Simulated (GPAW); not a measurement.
# Cost against accuracy in the optics of C, part 2 of 2

Aim: to see which settings the spectrum of C depends on, and what each costs.

GPAW 26.7.0; DFT, LDA, plane-wave PAW (GPAW data sets), scalar-relativistic, RPA, optical limit.

So far, electronic dielectric constant ε∞, mean over x, y and z (by symmetry where fewer were run): step 4 (dielectric function, RPA) 5.81.

## Step 8: Scissors of 1.6 eV

File df.py:

```python
from gpaw.response.df import DielectricFunction

df = DielectricFunction('full.gpw', frequencies={'type': 'nonlinear', 'domega0': 0.03, 'omega2': 8},
                        ecut=50,
                        eta=0.15,
                        nbands=16,
                        eshift=1.6,
                        txt='df.txt')
for direction in ['x']:
    df.get_dielectric_function(xc='RPA', direction=direction, filename=f'df_{direction}.csv')
```

Launch:

```console
$ OMP_NUM_THREADS=1 python df.py
```

Elapsed: 2.8 s, on 1 thread of Arm Neoverse V2, shared host; peak memory 0.16 GiB.

Numbers from this step:

* electronic dielectric constant ε∞, mean over x, y and z (by symmetry where fewer were run): 5.213
* main peak of Im epsilon, first axis: 12.60 eV

The Im ε has structure finer than the step of the table below, so its rows give means over 0.5 eV, whole bins alone (the curve runs from 0 to 14.0 eV). Peaks (eV: height): base run 11.03: 21.4, 11.63: 21.4, 13.51: 9.04; scissors of 1.6 eV 12.59: 21.5, 13.25: 21.2.

The runs together. The Im ε by photon energy; means over each step:

```
photon energy (eV)  base run  scissors of 1.6 eV
               0.5   0.00662             0.00413
               1.0    0.0135             0.00838
               1.5    0.0209              0.0128
               2.0    0.0293              0.0176
               2.5    0.0391              0.0230
               3.0    0.0512              0.0290
               3.5    0.0671              0.0361
               4.0    0.0898              0.0447
               4.5     0.127              0.0555
               5.0     0.213              0.0699
               5.5     0.625              0.0903
               6.0      1.85               0.123
               6.5      2.53               0.192
               7.0      2.82               0.498
               7.5      3.41                1.70
               8.0      3.78                2.22
               8.5      4.34                2.85
               9.0      5.20                3.31
               9.5      5.97                3.70
              10.0      7.61                4.33
              10.5      11.1                4.94
              11.0      18.6                5.81
              11.5      18.5                7.07
              12.0      12.1                10.2
              12.5      6.75                18.0
              13.0      6.64                17.9
              13.5      8.22                14.5
```

ε∞ goes from 5.81 to 5.21 and the main peak goes from 11.0 to 12.6 eV, at about the same cost with the bands' step included (this step alone took 2.8 s, against 2.9 s).

## Step 9: Scissors of 2 eV

df.py: that of step 8 with these lines changed.

```diff
@@ -6,3 +6,3 @@
                         nbands=16,
-                        eshift=1.6,
+                        eshift=2.0,
                         txt='df.txt')
```

Launch:

```console
$ OMP_NUM_THREADS=1 python df.py
```

Wall time 2.8 s (1 thread); peak memory 0.16 GiB.

Numbers from this step:

```
electronic dielectric constant ε∞, mean over x, y and z (by symmetry where fewer were run) : 5.087
main peak of Im epsilon, first axis                                                        : 13.00 eV
```

The Im ε has structure finer than the step of the table below, so its rows give means over 0.5 eV, whole bins alone (the curve runs from 0 to 14.0 eV). Peaks (eV: height): base run 11.03: 21.4, 11.63: 21.4, 13.51: 9.04; scissors of 2 eV 13.00: 21.6, 13.60: 21.2.

The runs together. The Im ε by photon energy; means over each step:

```
photon energy (eV)  base run  scissors of 2 eV
               0.5   0.00662           0.00372
               1.0    0.0135           0.00754
               1.5    0.0209            0.0115
               2.0    0.0293            0.0158
               2.5    0.0391            0.0205
               3.0    0.0512            0.0258
               3.5    0.0671            0.0319
               4.0    0.0898            0.0391
               4.5     0.127            0.0479
               5.0     0.213            0.0592
               5.5     0.625            0.0744
               6.0      1.85            0.0965
               6.5      2.53             0.133
               7.0      2.82             0.219
               7.5      3.41             0.635
               8.0      3.78              1.85
               8.5      4.34              2.53
               9.0      5.20              2.84
               9.5      5.97              3.41
              10.0      7.61              3.79
              10.5      11.1              4.35
              11.0      18.6              5.20
              11.5      18.5              5.99
              12.0      12.1              7.62
              12.5      6.75              11.0
              13.0      6.64              18.6
              13.5      8.22              18.5
```

ε∞ goes from 5.81 to 5.09, at about the same cost with the bands' step included (this step alone took 2.8 s, against 2.9 s).

## Step 10: The ladder

Times include the step that made the bands; memory is that of the last step alone.

Times are for 1 thread of Arm Neoverse V2, shared host. Results by setting:

```
no.                       run  electronic dielectric constant ε∞, mean over x, y and z (by symmetry where fewer were run)  time  memory (GiB)
  1  dielectric function, RPA                                                                                       5.814  17 s          0.16
  2        scissors of 0.4 eV                                                                                       5.647  17 s          0.16
  3        scissors of 0.8 eV                                                                                       5.492  17 s          0.16
  4        scissors of 1.2 eV                                                                                       5.348  17 s          0.16
  5        scissors of 1.6 eV                                                                                       5.213  17 s          0.16
  6          scissors of 2 eV                                                                                       5.087  17 s          0.16
```

## Step 11: Results

- electronic dielectric constant ε∞, mean over x, y and z (by symmetry where fewer were run) (RPA): 5.81
- main peak of Im epsilon, first axis: 11.0 eV

What this shows: ε∞ moves most in “scissors of 2 eV” (-12 %), “scissors of 1.6 eV” (-10 %) and “scissors of 1.2 eV” (-8 %). On the mesh the gap is 4.10 eV and the least direct gap 5.55 eV, so on this mesh the band edges lie at different points. Across the runs of step 10 the electronic dielectric constant ε∞, mean over x, y and z (by symmetry where fewer were run) runs from 5.09 (scissors of 2 eV) to 5.81 (dielectric function, RPA). Excitons and phonon-assisted transitions are missing; LDA gaps are as a rule too small, which pulls the onset down and ε∞ up. The sum runs over mesh points, so small or evenly spaced maxima can still be ripples of the mesh.

[Machine, clock and banner lines and Python warnings are left out of the logs.]

[Logs are printed without paths, hosts, clocks, repeated set-up lines and the standing remarks that a program may print on its own settings, such as how far it seeks lower states.]

[Hosts, paths, dates, database ids (printed as entryN), source tags and the programs' standing remarks are cut or masked in the printed files.]
